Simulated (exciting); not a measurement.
**CaTiO3 (perovskite at 1598 K): the Ca K edge from the Bethe–Salpeter equation**

Wanted: the near-edge spectrum and the bound core excitons at the Ca K edge of CaTiO3 (perovskite at 1598 K).

Method: X-ray absorption, core-level Bethe-Salpeter equation, exchange and statically screened direct term, Tamm-Dancoff, all-electron LAPW+lo LDA, in exciting sodium.

### Step 1. The structure

Symmetry: I4/mcm, No. 140, tetragonal system. The conventional cell has a = 5.498 Å, b = 5.498 Å, c = 7.783 Å, α = 90.00°, β = 90.00°, γ = 90.00°. Ti has 6 O at 1.95 Å nearest. Nearest to Ca lie 12 O at 2.63 to 2.87 Å. Nearest to O lie 2 Ti at 1.95 Å and 4 Ca at 2.63 to 2.87 Å. O has 2 Ti at 1.95 Å and 4 Ca at 2.75 Å nearest. Farther neighbours and most contacts between anions are not listed.

Structure file:

```xyz
10
Lattice="-2.7492 2.7492 3.8914 2.7492 -2.7492 3.8914 2.7492 2.7492 -3.8914" Properties=species:S:1:pos:R:3 pbc="T T T"
Ti    0.0000    0.0000    3.8914
Ti    0.0000    0.0000    0.0000
Ca    2.7492    0.0000    1.9457
Ca    0.0000    2.7492    1.9457
O     1.2558    1.4934    3.8914
O     1.4934   -1.2558    3.8914
O     1.4934    1.2558    0.0000
O     1.2558    4.0050    0.0000
O     0.0000    0.0000    5.8371
O     0.0000    0.0000    1.9457
```

Differences between curves are given as r.m.s. difference over r.m.s. height.

### Step 2. Ground state

The species files are the program's own, with muffin-tin radii set in the input.

Contents of input.xml:

```
<input>
  <title>CaTiO3</title>
  <structure speciespath="." autormt="false" epslat="1.0e-5">
    <crystal>
      <basevect>-5.1952350609 5.1952350609 7.3536802400</basevect>
      <basevect>5.1952350609 -5.1952350609 7.3536802400</basevect>
      <basevect>5.1952350609 5.1952350609 -7.3536802400</basevect>
    </crystal>
    <species speciesfile="Ti.xml" rmt="2.068">
      <atom coord="0.5000000000 0.5000000000 0.0000000000"/>
      <atom coord="0.0000000000 0.0000000000 0.0000000000"/>
    </species>
    <species speciesfile="Ca.xml" rmt="2.274">
      <atom coord="0.2500000000 0.7500000000 0.5000000000"/>
      <atom coord="0.7500000000 0.2500000000 0.5000000000"/>
    </species>
    <species speciesfile="O.xml" rmt="1.499">
      <atom coord="0.7716000000 0.7284000000 0.5000000000"/>
      <atom coord="0.2716000000 0.7716000000 0.0432000000"/>
      <atom coord="0.2284000000 0.2716000000 0.5000000000"/>
      <atom coord="0.7284000000 0.2284000000 0.9568000000"/>
      <atom coord="0.7500000000 0.7500000000 0.0000000000"/>
      <atom coord="0.2500000000 0.2500000000 0.0000000000"/>
    </species>
  </structure>
  <groundstate do="fromscratch" xctype="LDA_PW" ngridk="3 3 4" rgkmax="6.5" gmaxvr="14" nempty="8" swidth="0.001" maxscl="100" epsengy="1e-5"/>
</input>
```

Launch:

```console
$ OMP_NUM_THREADS=1 mpirun -n 2 exciting
```

The log of the run:

```text
EXCITING SODIUM started
********************************************************************************
* Ground-state run starting from atomic densities                              *
********************************************************************************
+ Starting initialization                                                      +
 Lattice vectors (cartesian) :
     -5.1952350609      5.1952350609      7.3536802400
      5.1952350609     -5.1952350609      7.3536802400
      5.1952350609      5.1952350609     -7.3536802400
 Reciprocal lattice vectors (cartesian) :
      0.0000000000      0.6047065468      0.4272136605
      0.6047065468      0.0000000000      0.4272136605
      0.6047065468      0.6047065468     -0.0000000000
 Unit cell volume                           :     793.9170653274
 Brillouin zone volume                      :       0.3124384451
 Species :    1 (Ti)
     parameters loaded from                 :    Ti.xml
     name                                   :    titanium
     nuclear charge                         :     -22.00000000
     electronic charge                      :      22.00000000
     atomic mass                            :   87256.20311000
     muffin-tin radius                      :       2.06800000
     # of radial points in muffin-tin       :     350
     atomic positions (lattice) :
       1 :   0.00000000  0.00000000  0.00000000
       2 :   0.50000000  0.50000000  0.00000000
 Species :    2 (Ca)
     parameters loaded from                 :    Ca.xml
     name                                   :    calcium
     nuclear charge                         :     -20.00000000
     electronic charge                      :      20.00000000
     atomic mass                            :   73057.72470000
     muffin-tin radius                      :       2.27400000
     # of radial points in muffin-tin       :     350
     atomic positions (lattice) :
       1 :   0.75000000  0.25000000  0.50000000
       2 :   0.25000000  0.75000000  0.50000000
 Species :    3 (O)
     parameters loaded from                 :    O.xml
     name                                   :    oxygen
     nuclear charge                         :      -8.00000000
     electronic charge                      :       8.00000000
     atomic mass                            :   29165.12203000
     muffin-tin radius                      :       1.49900000
     # of radial points in muffin-tin       :     250
     atomic positions (lattice) :
       1 :   0.27160000  0.22840000  0.50000000
       2 :   0.77160000  0.27160000  0.04320000
       3 :   0.72840000  0.77160000  0.50000000
       4 :   0.22840000  0.72840000  0.95680000
       5 :   0.25000000  0.25000000  0.00000000
       6 :   0.75000000  0.75000000  0.00000000
 Total number of atoms per unit cell        :      10
 Spin treatment                             :    spin-unpolarised
 Number of Bravais lattice symmetries       :      16
 Number of crystal symmetries               :      16
 k-point grid                               :       3    3    4
 Total number of k-points                   :      14
 k-point set is reduced with crystal symmetries
 R^MT_min * |G+k|_max (rgkmax)              :       6.50000000
 Species with R^MT_min                      :       3 (O)
 Maximum |G+k| for APW functions            :       4.33622415
 Maximum |G| for potential and density      :      14.00000000
 G-vector grid sizes                        :      48    48    48
 Total number of G-vectors                  :   36685
 Maximum angular momentum used for
     APW functions                          :       8
     computing H and O matrix elements      :       8
     potential and density                  :       8
     inner part of muffin-tin               :       2
 Total nuclear charge                       :    -132.00000000
 Total electronic charge                    :     132.00000000
 Total core charge                          :      52.00000000
 Total valence charge                       :      80.00000000
 Number of empty states                     :       8
 Total number of valence states             :      49
 Maximum Hamiltonian size                   :    1179
 Maximum number of plane-waves              :    1113
 Total number of local-orbitals             :      66
 Exchange-correlation type                  :       3
     Perdew-Wang, Phys. Rev. B 45, 13244 (1992)
 Smearing scheme                            :    Gaussian
 Smearing width                             :       0.00100000
 Using multisecant Broyden potential mixing
+ Ending initialization                                                        +
********************************************************************************
* Groundstate module started                                                   *
********************************************************************************
 Output level for this task is set to normal
+ Self-consistent loop started                                                 +
 Density and potential initialised from atomic data
+ SCF iteration number :    1                                                  +
 Total energy                               :     -3508.52675213
 _______________________________________________________________
 Fermi energy                               :         0.19021036
 Kinetic energy                             :      3538.86770789
 Coulomb energy                             :     -6848.02782134
 Exchange energy                            :      -189.10174442
 Correlation energy                         :       -10.26489425
 DOS at Fermi energy (states/Ha/cell)       :         0.00000000
 Electron charges :
     core                                   :        52.00000000
     core leakage                           :         0.00000263
     valence                                :        80.00000000
     interstitial                           :        14.21035947
     charge in muffin-tin spheres :
                  atom     1    Ti          :        18.88967129
                  atom     2    Ti          :        18.88967129
                  atom     3    Ca          :        17.79254389
                  atom     4    Ca          :        17.79254389
                  atom     5     O          :         7.40437151
                  atom     6     O          :         7.40437151
                  atom     7     O          :         7.40437151
                  atom     8     O          :         7.40437151
                  atom     9     O          :         7.40386207
                  atom    10     O          :         7.40386207
     total charge in muffin-tins            :       117.78964053
     total charge                           :       132.00000000
 Estimated fundamental gap                  :         0.20965019
        valence-band maximum at    1      0.0000  0.0000  0.0000
     conduction-band minimum at    1      0.0000  0.0000  0.0000
[... further iterations ...]
| Convergence targets achieved. Performing final SCF iteration                 +
 Total energy                               :     -3511.16921880
 _______________________________________________________________
 Fermi energy                               :         0.22557525
 Kinetic energy                             :      3533.19191678
 Coulomb energy                             :     -6846.14207942
 Exchange energy                            :      -188.00414212
 Correlation energy                         :       -10.21491404
 DOS at Fermi energy (states/Ha/cell)       :         0.00000000
 Electron charges :
     core                                   :        52.00000000
     core leakage                           :         0.00000268
     valence                                :        80.00000000
     interstitial                           :        15.80480714
     charge in muffin-tin spheres :
                  atom     1    Ti          :        19.65950398
                  atom     2    Ti          :        19.65950398
                  atom     3    Ca          :        17.94176646
                  atom     4    Ca          :        17.94176646
                  atom     5     O          :         6.83176885
                  atom     6     O          :         6.83176885
                  atom     7     O          :         6.83176885
                  atom     8     O          :         6.83176885
                  atom     9     O          :         6.83278829
                  atom    10     O          :         6.83278829
     total charge in muffin-tins            :       116.19519286
     total charge                           :       132.00000000
 Estimated fundamental gap                  :         0.06814739
        valence-band maximum at    1      0.0000  0.0000  0.0000
     conduction-band minimum at    1      0.0000  0.0000  0.0000
+ Self-consistent loop stopped                                                 +
 STATE.OUT is written
********************************************************************************
* Groundstate module stopped                                                   *
********************************************************************************
 Total time spent (seconds)                 :       269.95
- CAUTION! Warnings have been written in file WARNING.OUT !                    -
| EXCITING SODIUM stopped                                                      =
```

It took 4.5 min on 2 MPI ranks of Intel Xeon Platinum 8488C (Sapphire Rapids), shared host.

The warnings file holds hints only, no warning.

The mesh shows a gap of 1.85 eV. Core levels (Dirac, from the valence top):

| atom | level | energy (eV) |
| --- | --- | --- |
| Ti | 1s1/2 | -4848.7 |
| Ti | 2s1/2 | -529.5 |
| Ti | 2p1/2 | -441.8 |
| Ti | 2p3/2 | -436.0 |
| Ca | 1s1/2 | -3929.5 |
| Ca | 2s1/2 | -404.9 |
| Ca | 2p1/2 | -328.8 |
| Ca | 2p3/2 | -325.1 |
| O | 1s1/2 | -500.3 |

### Step 3. A richer basis for the empty states

Each species file gets more local orbitals, built from u and its energy derivative at 0.15 Ha and u at 0.9 Ha.

input.xml is that of step 2.

Contents of SPECIES.xml, added lines:

```
<lo l="L">  <!-- L = 0, 1, 2 -->
  <wf matchingOrder="0" trialEnergy="0.1500" searchE="false"/>
  <wf matchingOrder="1" trialEnergy="0.1500" searchE="false"/>
  <wf matchingOrder="0" trialEnergy="0.9000" searchE="false"/>
</lo>
```

Launch:

```console
$ OMP_NUM_THREADS=1 mpirun -n 2 exciting
```

The log of the run:

```text
EXCITING SODIUM started
********************************************************************************
* Ground-state run starting from atomic densities                              *
********************************************************************************
+ Starting initialization                                                      +
[... lattice and species ...]
 Spin treatment                             :    spin-unpolarised
 Number of Bravais lattice symmetries       :      16
[...]
+ Self-consistent loop stopped                                                 +
 STATE.OUT is written
********************************************************************************
* Groundstate module stopped                                                   *
********************************************************************************
 Total time spent (seconds)                 :       265.33
- CAUTION! Warnings have been written in file WARNING.OUT !                    -
| EXCITING SODIUM stopped                                                      =
[key lines of the parts left out:]
Total energy                               :     -3511.17244873
Fermi energy                               :         0.22598782
```

It took 4.5 min on 2 MPI ranks.

Against the first ground state the total energy moves by -9 meV an atom and the gap by 0.00 eV.

(Part 1 of 3 ends here.)

[Banner, clock and machine lines of the logs are left out without a mark of their own.]

[Logs are printed without paths, hosts, clocks, repeated set-up lines and the standing remarks that a program may print on its own settings, such as how far it seeks lower states.]

[Hosts, paths, dates, database ids (printed as entryN), source tags and the programs' standing remarks are cut or masked in the printed files.]
